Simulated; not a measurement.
## The vacancy V_Sr in SrCl2 (Fm-3m) at charge +1

Wanted: the geometry of V_Sr at charge +1 in SrCl2 (Fm-3m), and the states that it brings. We take a cell of 54 host atoms with 1 Sr taken out.

Main program and level: unnamed code; plane-wave PAW DFT, PBEsol; relaxation and single points of a defect supercell at fixed charge in a uniform background.

## Step 1: Starting point

The cell holds 53 atoms: 17 Sr and 36 Cl. Cell: a = 9.769 Å, b = 14.653 Å, c = 14.653 Å, α = 60.0°, β = 60.0°, γ = 60.0°. It derives from SrCl2 (space group Fm-3m). Nearest the centre at fractional (0.500, 0.333, 0.667): Cl8 at 2.99 Å, Cl5 at 2.99 Å, Cl42 at 2.99 Å, Cl32 at 2.99 Å, Cl18 at 2.99 Å, Cl14 at 2.99 Å, Cl36 at 2.99 Å, Cl44 at 2.99 Å. The cell carries charge +1.

Coordinates:

```xyz
53
Lattice="0.0000 6.9077 6.9077 10.3615 0.0000 10.3615 10.3615 10.3615 0.0000" Properties=species:S:1:pos:R:3 pbc="T T T"
Sr    0.0000    0.0000    0.0000
Cl    5.1807    5.1807    5.1807
Cl    1.7269    1.7269    1.7269
Sr    3.4538    3.4538    0.0000
Cl    8.6346    8.6346    5.1807
Cl    5.1807    5.1807    1.7269
Sr    6.9077    6.9077    0.0000
Cl   12.0884   12.0884    5.1807
Cl    8.6346    8.6346    1.7269
Sr    3.4538    0.0000    3.4538
Cl    8.6346    5.1807    8.6346
Cl    5.1807    1.7269    5.1807
Sr    6.9077    3.4538    3.4538
Cl   12.0884    8.6346    8.6346
Cl    8.6346    5.1807    5.1807
Sr   10.3615    6.9077    3.4538
Cl   15.5422   12.0884    8.6346
Cl   12.0884    8.6346    5.1807
Sr    6.9077    0.0000    6.9077
Cl   12.0884    5.1807   12.0884
Cl    8.6346    1.7269    8.6346
Sr   10.3615    3.4538    6.9077
Cl   15.5422    8.6346   12.0884
Cl   12.0884    5.1807    8.6346
Sr   13.8153    6.9077    6.9077
Cl   18.9961   12.0884   12.0884
Cl   15.5422    8.6346    8.6346
Sr    0.0000    3.4538    3.4538
Cl    5.1807    8.6346    8.6346
Cl    1.7269    5.1807    5.1807
Sr    3.4538    6.9077    3.4538
Cl    8.6346   12.0884    8.6346
Cl    5.1807    8.6346    5.1807
Sr    6.9077   10.3615    3.4538
Cl   12.0884   15.5422    8.6346
Cl    8.6346   12.0884    5.1807
Sr    3.4538    3.4538    6.9077
Cl    8.6346    8.6346   12.0884
Cl    5.1807    5.1807    8.6346
Sr    6.9077    6.9077    6.9077
Cl   12.0884   12.0884   12.0884
Cl    8.6346    8.6346    8.6346
Cl   15.5422   15.5422   12.0884
Cl   12.0884   12.0884    8.6346
Sr    6.9077    3.4538   10.3615
Cl   12.0884    8.6346   15.5422
Cl    8.6346    5.1807   12.0884
Sr   10.3615    6.9077   10.3615
Cl   15.5422   12.0884   15.5422
Cl   12.0884    8.6346   12.0884
Sr   13.8153   10.3615   10.3615
Cl   18.9961   15.5422   15.5422
Cl   15.5422   12.0884   12.0884
```

The host's dielectric constants go in as inputs: 3.02 for the electrons alone, 7.80 with the ions, from a response run on this crystal (DFPT, PBEsol) at that run's own cell.

The cell's shortest repeat is 9.8 Å.

Spin is on, and the cell's moment is fixed at 3 μB.

## Step 2: Relaxing the atoms, PBEsol

Random displacements of about 0.05 Å break the site symmetry at the start, so that the relaxation can reach a distorted minimum if there is one. Forces are taken at one point at (¼, ¼, ¼). The cell holds 1 electron fewer than the neutral one, with a uniform background that keeps it neutral on the whole. The moment is locked at 3 μB to get this spin state; other moments, where tried, are runs of their own.

File qp1_M3.relax/input.yaml:

```yaml
crystal:
  lattice:
    - [0.0, 3.45382961, 3.45382961]
    - [3.45382961, 0.0, 3.45382961]
    - [3.45382961, 3.45382961, 0.0]
  atoms:
    - { symbol: Sr, position: [0.0, 0.0, 0.0] }
    - { symbol: Cl, position: [0.75, 0.75, 0.75] }
    - { symbol: Cl, position: [0.25, 0.25, 0.25] }
  supercell: [2, 3, 3]
  defects: [{ vacancy: 42 }]
total_charge: 1
basis:
  ecutwfc: 420
  xc_grid: 2
hamiltonian:
  xc: pbesol
kpoints:
  mp_grid: { grid: [1, 1, 1], shift: [0.25, 0.25, 0.25] }
magnetization:
  spin_polarized: true
  initial_magnetization: 3
  spin_locking: { lock_magnetization: hard }
scf:
  occupations: { method: fixed }
  max_iter: 100
output:
  forces: true
  charged_corrections: { epsilon: 3.02, static_epsilon: 7.8 }
relax:
  f_tol: 0.02
  max_steps: 80
  random_displacement: { amplitude: 0.05, seed: 9480 }
checkpoint:
  write: "../qp1_M3.relax.run"
  compress: false
  write_wavefunctions: true
  write_every: 100000
```

On the command line:

```sh
$ dft run input.yaml --threads 4 --pin off --max-ram 14131MiB --backend cpu --events-out ev --progress --plain --runs-dir out
```

Numbers of over 12 decimals in the logs are rounded to 6 here.

Log:

```text
[... repeated set-up lines and file paths are left out, and long positions are rounded to six places ...]
Engine: dft, aarch64-unknown-linux-gnu
Pseudopotentials: kind: paw
Pseudopotential: Sr, paw, valence charge 10, recommended cutoff 420 eV (normal), Sr.paw
Pseudopotential: Cl, paw, valence charge 7, recommended cutoff 420 eV (normal), Cl.paw
Functional definition: PBEsol
  exchange = pbesol_x
  correlation = pbesol_c
Crystal: 53 atoms, lattice volume = 1483.219 Å³
Basis set: ecut = 420 eV, 29085 PW (Γ), exchange–correlation on 144×200×200 points (8 copies of the dense FFT grid, shifted against one another)
Bands: 265, of which v1, the nominal top of the filled ones, is band 211 counted from 1 (210 counted from 0)
Symmetry: 1 space group operations
k-points: 1
Non-local potential: Sr, projectors of the file, l = 0: 3, l = 1: 2, l = 2: 2
Non-local potential: Cl, projectors of the file, l = 0: 2, l = 1: 2, l = 2: 2
PAW form: soft (Blöchl's): semilocal exchange-correlation on the pseudo side does not see the compensation charge
PAW frozen core: Sr, regenerated for the run's functional, and the local potential with it (the file was generated under x = pbe(κ = 0.804, μ = 0.219515), c = pbe(β = 0.066725))
PAW frozen core: Cl, regenerated for the run's functional, and the local potential with it (the file was generated under x = pbe(κ = 0.804, μ = 0.219515), c = pbe(β = 0.066725))
PAW one-centre angular grid: Sr, 110 points (default); XC on 64 Gauss nodes
PAW one-centre angular grid: Cl, 110 points (default); XC on 64 Gauss nodes
Initial density: superposition of atomic densities (chi_scale 0.1, normalization cell, long waves kept (reshape's long-wave potential 0.39 eV rms))
Starting moments: Σ|m| = 3 μB on 53 of 53 sites
Initial wavefunctions: pseudopotential atomic-orbital guess
Functional: x = pbesol(κ = 0.804, μ = 0.123457), c = pbesol(β = 0.046)
SCF iter   1: F=—  HF=-97712.455136 eV  |F-HF|=—  |Δ(HF+E_count)|=         —  Δρ=2.61e-2 (↑2.16e-2 ↓2.61e-2)  dr2=7.54e1  dr2_m=3.75e-1  M=3.000 μB ∫|m|=3.066 μB  β_m=0.30  ethr=3.10e-3  ⟨swp⟩=11.0  Hψ=2024  notcnv=0  defer=96
preconditioner: auto → Resta (q_TF=auto, 2.212 Å⁻¹)  ε∞=3.8  [insulator: Δε(μ)=0.045 eV  Ē_g=9.757 eV  n_scr=280 (ndim 8)  ℏωp=16.3 eV  f_vac=0.021  ε∞_Penn≈3.8]
spin=Collinear: Resta preconditioning applied to the charge; magnetization (m = ρ↑ − ρ↓) channel mixes plain (no charge-response kernel on spin).
SCF iter   2: F=—  HF=-97696.397507 eV  |F-HF|=—  |Δ(HF+E_count)|=    1.61e1  Δρ=1.66e-2 (↑1.32e-2 ↓1.66e-2)  dr2=3.08e1  dr2_m=2.48e-1  M=3.000 μB ∫|m|=3.052 μB  β_m=0.52  ethr=3.10e-3  ⟨swp⟩=4.5  Hψ=1061  notcnv=0  defer=102
SCF iter   3: F=—  HF=-97687.326084 eV  |F-HF|=—  |Δ(HF+E_count)|=    9.07e0  Δρ=1.75e-2 (↑4.82e-3 ↓1.75e-2)  dr2=1.64e1  dr2_m=8.28e-1  M=3.000 μB ∫|m|=3.233 μB  β_m=0.45  ethr=3.10e-3  ⟨swp⟩=5.0  Hψ=1511  notcnv=0  defer=102
SCF iter   4: F=—  HF=-97685.556990 eV  |F-HF|=—  |Δ(HF+E_count)|=    1.77e0  Δρ=9.15e-3 (↑3.58e-3 ↓9.15e-3)  dr2=4.29e0  dr2_m=2.19e-1  M=3.000 μB ∫|m|=3.142 μB  β_m=0.51  ethr=3.10e-3  ⟨swp⟩=2.5  Hψ=791  notcnv=0  defer=103
SCF iter   5: F=—  HF=-97685.046616 eV  |F-HF|=—  |Δ(HF+E_count)|=   5.10e-1  Δρ=5.42e-3 (↑2.48e-3 ↓5.42e-3)  dr2=1.60e0  dr2_m=7.55e-2  M=3.000 μB ∫|m|=3.101 μB  β_m=0.59  ethr=1.02e-3  ⟨swp⟩=2.5  Hψ=691  notcnv=0  defer=104
SCF iter   6: F=—  HF=-97685.195930 eV  |F-HF|=—  |Δ(HF+E_count)|=   1.49e-1  Δρ=8.29e-3 (↑1.48e-3 ↓8.29e-3)  dr2=3.25e0  dr2_m=2.02e-1  M=3.000 μB ∫|m|=3.140 μB  β_m=0.45  ethr=3.80e-4  ⟨swp⟩=4.0  Hψ=666  notcnv=0  defer=105
SCF iter   7: F=—  HF=-97685.029235 eV  |F-HF|=—  |Δ(HF+E_count)|=   1.67e-1  Δρ=4.93e-3 (↑9.19e-4 ↓4.93e-3)  dr2=1.01e0  dr2_m=7.19e-2  M=3.000 μB ∫|m|=3.124 μB  β_m=0.46  ethr=3.80e-4  ⟨swp⟩=2.5  Hψ=534  notcnv=0  defer=105
SCF iter   8: F=—  HF=-97684.969333 eV  |F-HF|=—  |Δ(HF+E_count)|=   5.99e-2  Δρ=1.97e-3 (↑6.76e-4 ↓1.97e-3)  dr2=1.75e-1  dr2_m=1.12e-2  M=3.000 μB ∫|m|=3.113 μB  β_m=0.51  ethr=2.40e-4  ⟨swp⟩=1.5  Hψ=503  notcnv=0  defer=105
SCF iter   9: F=—  HF=-97685.006182 eV  |F-HF|=—  |Δ(HF+E_count)|=   3.68e-2  Δρ=3.23e-3 (↑3.84e-4 ↓3.23e-3)  dr2=4.24e-1  dr2_m=3.35e-2  M=3.000 μB ∫|m|=3.120 μB  β_m=0.38  ethr=4.15e-5  ⟨swp⟩=3.5  Hψ=527  notcnv=0  defer=105  recentre
SCF iter  10: F=—  HF=-97684.985869 eV  |F-HF|=—  |Δ(HF+E_count)|=   2.03e-2  Δρ=2.13e-3 (↑3.73e-4 ↓2.13e-3)  dr2=1.71e-1  dr2_m=1.46e-2  M=3.000 μB ∫|m|=3.113 μB  β_m=0.34  ethr=4.15e-5  ⟨swp⟩=3.0  Hψ=466  notcnv=0  defer=105
SCF iter  11: F=—  HF=-97684.996382 eV  |F-HF|=—  |Δ(HF+E_count)|=   1.05e-2  Δρ=1.92e-3 (↑2.65e-4 ↓1.92e-3)  dr2=1.17e-1  dr2_m=1.21e-2  M=3.000 μB ∫|m|=3.114 μB  β_m=0.28  ethr=4.07e-5  ⟨swp⟩=1.5  Hψ=434  notcnv=0  defer=104
SCF iter  12: F=—  HF=-97685.000068 eV  |F-HF|=—  |Δ(HF+E_count)|=   3.69e-3  Δρ=1.44e-3 (↑1.89e-4 ↓1.44e-3)  dr2=6.56e-2  dr2_m=6.91e-3  M=3.000 μB ∫|m|=3.113 μB  β_m=0.35  ethr=2.79e-5  ⟨swp⟩=1.5  Hψ=434  notcnv=0  defer=104
SCF iter  13: F=—  HF=-97685.005528 eV  |F-HF|=—  |Δ(HF+E_count)|=   5.46e-3  Δρ=1.19e-3 (↑1.04e-4 ↓1.19e-3)  dr2=4.37e-2  dr2_m=4.79e-3  M=3.000 μB ∫|m|=3.113 μB  β_m=0.50  ethr=1.56e-5  ⟨swp⟩=2.5  Hψ=437  notcnv=0  defer=104
SCF iter  14: F=—  HF=-97685.008253 eV  |F-HF|=—  |Δ(HF+E_count)|=   2.72e-3  Δρ=1.98e-3 (↑5.07e-5 ↓1.98e-3)  dr2=1.21e-1  dr2_m=1.32e-2  M=3.000 μB ∫|m|=3.111 μB  β_m=0.38  ethr=1.04e-5  ⟨swp⟩=2.0  Hψ=435  notcnv=0  defer=104  recentre
SCF iter  15: F=—  HF=-97685.007574 eV  |F-HF|=—  |Δ(HF+E_count)|=   6.79e-4  Δρ=6.16e-4 (↑4.75e-5 ↓6.16e-4)  dr2=1.29e-2  dr2_m=1.27e-3  M=3.000 μB ∫|m|=3.111 μB  β_m=0.26  ethr=1.04e-5  ⟨swp⟩=1.0  Hψ=432  notcnv=0  defer=104
SCF iter  16: F=—  HF=-97685.007856 eV  |F-HF|=—  |Δ(HF+E_count)|=   2.82e-4  Δρ=6.83e-4 (↑3.80e-5 ↓6.83e-4)  dr2=1.45e-2  dr2_m=1.59e-3  M=3.000 μB ∫|m|=3.112 μB  β_m=0.22  ethr=3.05e-6  ⟨swp⟩=1.5  Hψ=434  notcnv=0  defer=104
SCF iter  17: F=—  HF=-97685.008102 eV  |F-HF|=—  |Δ(HF+E_count)|=   2.45e-4  Δρ=8.00e-4 (↑2.08e-5 ↓8.00e-4)  dr2=2.01e-2  dr2_m=2.16e-3  M=3.000 μB ∫|m|=3.112 μB  β_m=0.21  ethr=3.05e-6  ⟨swp⟩=1.5  Hψ=434  notcnv=0  defer=104
SCF iter  18: F=—  HF=-97685.007976 eV  |F-HF|=—  |Δ(HF+E_count)|=   1.26e-4  Δρ=2.96e-4 (↑1.58e-5 ↓2.96e-4)  dr2=2.77e-3  dr2_m=2.99e-4  M=3.000 μB ∫|m|=3.111 μB  β_m=0.20  ethr=3.05e-6  ⟨swp⟩=1.0  Hψ=432  notcnv=0  defer=104
SCF iter  19: F=—  HF=-97685.008197 eV  |F-HF|=—  |Δ(HF+E_count)|=   2.21e-4  Δρ=1.55e-4 (↑1.52e-5 ↓1.55e-4)  dr2=5.93e-4  dr2_m=8.54e-5  M=3.000 μB ∫|m|=3.111 μB  β_m=0.32  ethr=6.58e-7  ⟨swp⟩=1.0  Hψ=530  notcnv=0  defer=104
[...]
SCF iter   6: F=—  HF=-97685.240216 eV  |F-HF|=—  |Δ(HF+E_count)|=   1.97e-5  Δρ=3.63e-5 (↑3.25e-5 ↓3.63e-5)  dr2=5.09e-5  dr2_m=1.12e-6  M=3.000 μB ∫|m|=3.117 μB  β_m=0.36  ethr=3.46e-8  ⟨swp⟩=1.0  Hψ=432  notcnv=0  defer=101
SCF iter   7: F=—  HF=-97685.240494 eV  |F-HF|=—  |Δ(HF+E_count)|=   2.77e-4  Δρ=2.00e-5 (↑1.07e-5 ↓2.00e-5)  dr2=1.86e-5  dr2_m=9.82e-7  M=3.000 μB ∫|m|=3.117 μB  β_m=0.37  ethr=1.21e-8  ⟨swp⟩=3.0  Hψ=866  notcnv=0  defer=100
SCF iter   8: F=—  HF=-97685.240495 eV  |F-HF|=—  |Δ(HF+E_count)|=   1.26e-6  Δρ=1.56e-5 (↑5.47e-6 ↓1.56e-5)  dr2=1.30e-5  dr2_m=6.80e-7  M=3.000 μB ∫|m|=3.117 μB  β_m=0.33  ethr=4.43e-9  ⟨swp⟩=2.0  Hψ=439  notcnv=0  defer=100
SCF iter   9: F=—  HF=-97685.240495 eV  |F-HF|=—  |Δ(HF+E_count)|=   6.96e-8  Δρ=4.23e-6 (↑3.43e-6 ↓4.23e-6)  dr2=8.53e-7  dr2_m=3.03e-8  M=3.000 μB ∫|m|=3.117 μB  β_m=0.36  ethr=3.10e-9  ⟨swp⟩=1.0  Hψ=432  notcnv=0  defer=100
SCF iter  10: F=—  HF=-97685.240495 eV  |F-HF|=—  |Δ(HF+E_count)|=   5.00e-7  Δρ=2.70e-6 (↑2.07e-6 ↓2.70e-6)  dr2=3.40e-7  dr2_m=1.36e-8  M=3.000 μB ∫|m|=3.117 μB  β_m=0.46  ethr=2.03e-10  ⟨swp⟩=2.0  Hψ=641  notcnv=0  defer=100
SCF iter  11: F=—  HF=-97685.240496 eV  |F-HF|=—  |Δ(HF+E_count)|=   3.66e-7  Δρ=2.25e-6 (↑8.78e-7 ↓2.25e-6)  dr2=2.30e-7  dr2_m=1.43e-8  M=3.000 μB ∫|m|=3.117 μB  β_m=0.45  ethr=8.08e-11  ⟨swp⟩=2.0  Hψ=645  notcnv=0  defer=100
SCF iter  12: F=—  HF=-97685.240496 eV  |F-HF|=—  |Δ(HF+E_count)|=   1.00e-7  Δρ=2.69e-6 (↑5.13e-7 ↓2.69e-6)  dr2=2.61e-7  dr2_m=2.26e-8  M=3.000 μB ∫|m|=3.117 μB  β_m=0.39  ethr=5.47e-11  ⟨swp⟩=2.0  Hψ=641  notcnv=0  defer=100
iter 13 did not close the SCF: its close was put off for a magnetic moment that had not settled (scf_convergence_deferred on its scf_iter line)
SCF iter  13: F=-97685.240496 eV  HF=-97685.240496 eV  |F-HF|=5.38e-9  |Δ(HF+E_count)|=   2.36e-8  Δρ=1.05e-6 (↑3.22e-7 ↓1.05e-6)  dr2=4.92e-8  dr2_m=3.10e-9  M=3.000 μB ∫|m|=3.117 μB  β_m=0.37  ethr=2.38e-11  ⟨swp⟩=2.0  Hψ=1197  notcnv=0
iter 14 did not close the SCF: its close was put off for a magnetic moment that had not settled (scf_convergence_deferred on its scf_iter line)
SCF iter  14: F=-97685.240496 eV  HF=-97685.240496 eV  |F-HF|=8.40e-9  |Δ(HF+E_count)|=   1.20e-8  Δρ=8.40e-7 (↑2.39e-7 ↓8.40e-7)  dr2=3.49e-8  dr2_m=2.10e-9  M=3.000 μB ∫|m|=3.117 μB  β_m=0.33  ethr=1.17e-11  ⟨swp⟩=2.0  Hψ=1130  notcnv=0
SCF iter  15: F=-97685.240496 eV  HF=-97685.240496 eV  |F-HF|=5.34e-9  |Δ(HF+E_count)|=   9.02e-9  Δρ=3.66e-7 (↑1.83e-7 ↓3.66e-7)  dr2=5.94e-9  dr2_m=3.57e-10  M=3.000 μB ∫|m|=3.117 μB  ethr=8.28e-12  ⟨swp⟩=1.0  Hψ=971  notcnv=0
SCF 4 converged in 15 iterations: F = -97685.240496 eV  dr2 = 5.94e-9
relax step   4: F+E_penalty+E_count = -97685.24049592 eV  Δ(F+E_penalty+E_count) = -2.772e-3 eV  max|allowed force component| = 6.548e-3 eV/Å  Δτ_max = 0.0168 Å  (15 SCF iters, accepted)
NSCF: frozen V_eff on 1 k-points
the band table was solved once a step of the walk had ended and its energy, with any forces and stress, was formed, with the checks that follow a solve (2795 applications of the Hamiltonian). They found nothing against the state; [...]
SCF converged after 15 iterations
Stability checked in part: among states of this total moment the steps that led to this state did not find it unstable. No probe was made; neither looks for a lower state of another moment (fixed_total_moment; see scf.lower_state_search)
Magnetization: 3.0000 μB (212.0000 up, 209.0000 down)
Absolute magnetization: 3.1170 μB (∫|ρ↑−ρ↓|, with the PAW one-centre terms)
Spin contamination: 0.0020 ħ² per cell (⟨S²⟩ above its minimum at these occupations)
Per-site moments (μB) at R_I (Å): [(0.00173384, 1.233705), (0.020843, 1.229275), (0.053110, 1.233139), [... 50 left out ...]
Free energy (F): -97685.240496 eV
Harris-Foulkes:  -97685.240496 eV  (|F-HF|=5.34e-9)
Internal energy: -97685.240496 eV  (E = F + TS)
E sigma→0 (E₀):  -97685.240496 eV
Fermi energy:    2.867671 (↑ 2.841580, ↓ 2.867671) eV
--- Per-component energies (eV) ---
  E_band       = -2576.065978
  E_kinetic    = 9954.161333
  E_local      = -20992.806930  (includes V_loc(G=0)·N_el)
  E_nonlocal   = 4496.423085
  E_hartree    = 5847.532046
  E_xc         = -6734.958520
  E_vxc        = -7117.428857  (∫ρ·V_xc dr)
  E_paw        = -68061.285348  (= ΣΔE_a)
  E_vpaw       = -611.482375  (= ΣTr[D̂ρ^β])
  E_aug_tail   = 0.003382  (compensation charges beyond the density's cutoff)
  E_ewald      = -22199.417006
  E_core_change = 5.107462  (= ΣΔE_core)
  E_smearing   = -0.000000  (= −TS)
  E_closure    = -0.000000  (closes the sum)
  E_deformation_potential = 11.510756  (in the stress; not in F)
  Σ components = -97685.240496   (vs F -97685.240496, Δ=0.00e0)
--- Forces (eV/Å), atoms counted from 1 ---
  atom   1  Sr     0.00140552    -0.00002481    -0.00024683
  atom   2  Cl     0.00259966     0.00051444    -0.00016238
  [... 2 atoms left out ...]
  atom   5  Cl     0.00047770    -0.00085705    -0.00168256
  [... 2 atoms left out ...]
  atom   8  Cl     0.00045712     0.00367949    -0.00617818
  [... 5 atoms left out ...]
  atom  14  Cl    -0.00117604    -0.00308933     0.00276983
  [... 3 atoms left out ...]
  atom  18  Cl     0.00289622    -0.00428639    -0.00570195
  [... 13 atoms left out ...]
  atom  32  Cl     0.00100947    -0.00154858    -0.00274924
  [... 3 atoms left out ...]
  atom  36  Cl    -0.00484899    -0.00180500     0.00002460
  [... 5 atoms left out ...]
  atom  42  Cl    -0.00368794     0.00071073    -0.00024811
  [... 1 atom left out ...]
  atom  44  Cl    -0.00241749     0.00272852     0.00654862
  [... 3 atoms left out ...]
  atom  48  Sr     0.00177133    -0.00328161     0.00231361
  [... 2 atoms left out ...]
  atom  51  Sr    -0.00341258    -0.00038727     0.00157432
  [... 2 atoms left out ...]
  max |Σ_I F_I| component: 1.33e-5 eV/Å
--- Charged-cell corrections in eV (Makov–Payne, q = +1.000 e, ε = 7.800) ---
  F (periodic)     = -97685.240496  (uncorrected; the corrections below are reported, never added to it)
  E_corr1          = +0.226979  (monopole, q²α_M/2εL)
  F Makov-Payne    = -97685.013517  (F + E_corr1; no measured alignment; for a localised charge, not one spread in a band: unchecked)
  no potential alignment in this run, which stands beside a crystal: run the host's input off dft write-host-input, and read the two finished runs by dft place-levels (neither reads a slab, a wire or a sheet, whose cell leaves a vacuum)
--- Band table (eV) ---
  k-point 0 ↑: bands = ["-29.7698", "-29.7643", "-29.6803", "-29.6792", [... 257 left out ...] "10.3723", "10.4187", "10.4452", "10.4699"]
  k-point 0 ↓: bands = ["-29.7690", "-29.7635", "-29.6803", "-29.6792", [... 257 left out ...] "10.3826", "10.4319", "10.4613", "10.4797"]
--- Relaxed structure (4 steps of the walk, 4 accepted, 0 SCFs on fresh bases) ---
  F+E_penalty+E_count = -97685.24049592 eV   max|allowed force component| = 6.548e-3 eV/Å
  atoms:
    - { symbol: Sr, position: [0.000327, 0.001179, -0.001339] }
    - { symbol: Cl, position: [0.374932, 0.249182, 0.250098] }
    [... 2 atoms left out ...]
    - { symbol: Cl, position: [0.374720, 0.247299, 0.580906] }
    [... 2 atoms left out ...]
    - { symbol: Cl, position: [0.373213, 0.249788, 0.920388] }
    [... 5 atoms left out ...]
    - { symbol: Cl, position: [0.372740, 0.586866, 0.583521] }
    [... 3 atoms left out ...]
    - { symbol: Cl, position: [0.121575, 0.417927, 0.751693] }
    [... 13 atoms left out ...]
    - { symbol: Cl, position: [0.880483, 0.247725, 0.581608] }
    [... 3 atoms left out ...]
    - { symbol: Cl, position: [0.627614, 0.078841, 0.750527] }
    [... 5 atoms left out ...]
    - { symbol: Cl, position: [0.627181, 0.416634, 0.412778] }
    [... 1 atom left out ...]
    - { symbol: Cl, position: [0.625341, 0.418561, 0.752612] }
    [... 3 atoms left out ...]
    - { symbol: Sr, position: [0.500120, 0.664363, 0.335448] }
    [... 2 atoms left out ...]
    - { symbol: Sr, position: [0.497937, 0.665249, 0.669712] }
    [... 2 atoms left out ...]
```

Wall time 4.6 min (4 threads of Arm Neoverse V2, shared host); peak memory 4.1 GiB.

Step by step:

| step | energy less that of the first step (eV) | largest force component (eV/Å) |
| --- | --- | --- |
| 1 | 0.0000 | 0.2820 |
| 2 | -0.2112 | 0.0912 |
| 3 | -0.2296 | 0.0468 |
| 4 | -0.2323 | 0.0065 |

The atoms that moved most (Å, from the sites as typed, ahead of the random displacement, the mean shift of all atoms taken out):

```csv
atom,dx,dy,dz,length
Cl5,-0.051,-0.030,-0.028,0.065
Cl44,0.049,0.026,0.024,0.061
Cl36,-0.039,0.020,-0.027,0.051
Cl42,-0.038,-0.028,0.017,0.050
Cl14,0.041,-0.017,0.023,0.050
Cl8,0.039,0.023,-0.013,0.047
Cl32,-0.039,0.017,0.016,0.046
Sr13,-0.009,0.011,-0.035,0.038
```

The largest force component ends at 0.0065 eV/Å, within the tolerance of 0.02 eV/Å. The energy fell by 0.23 eV, counted from the randomly displaced start.

The atoms nearest to the centre after the run:

```csv
atom,distance (Å)
Cl18,3.018
Cl14,3.033
Cl32,3.035
Cl8,3.036
Cl42,3.038
Cl36,3.045
Cl44,3.048
Cl5,3.055
```

[end of part 1 of 2]

[Logs are printed without paths, hosts, clocks, repeated set-up lines and the standing remarks that a program may print on its own settings, such as how far it seeks lower states.]

[Hosts, paths, dates, database ids (printed as entryN), source tags and the programs' standing remarks are cut or masked in the printed files.]

[A defect's name tells the site on which it was built; relaxed atoms can leave that site.]

[For some hosts the program warned that the k-mesh of the response run may be too coarse for force constants and the static dielectric constant; such warnings are not shown here.]
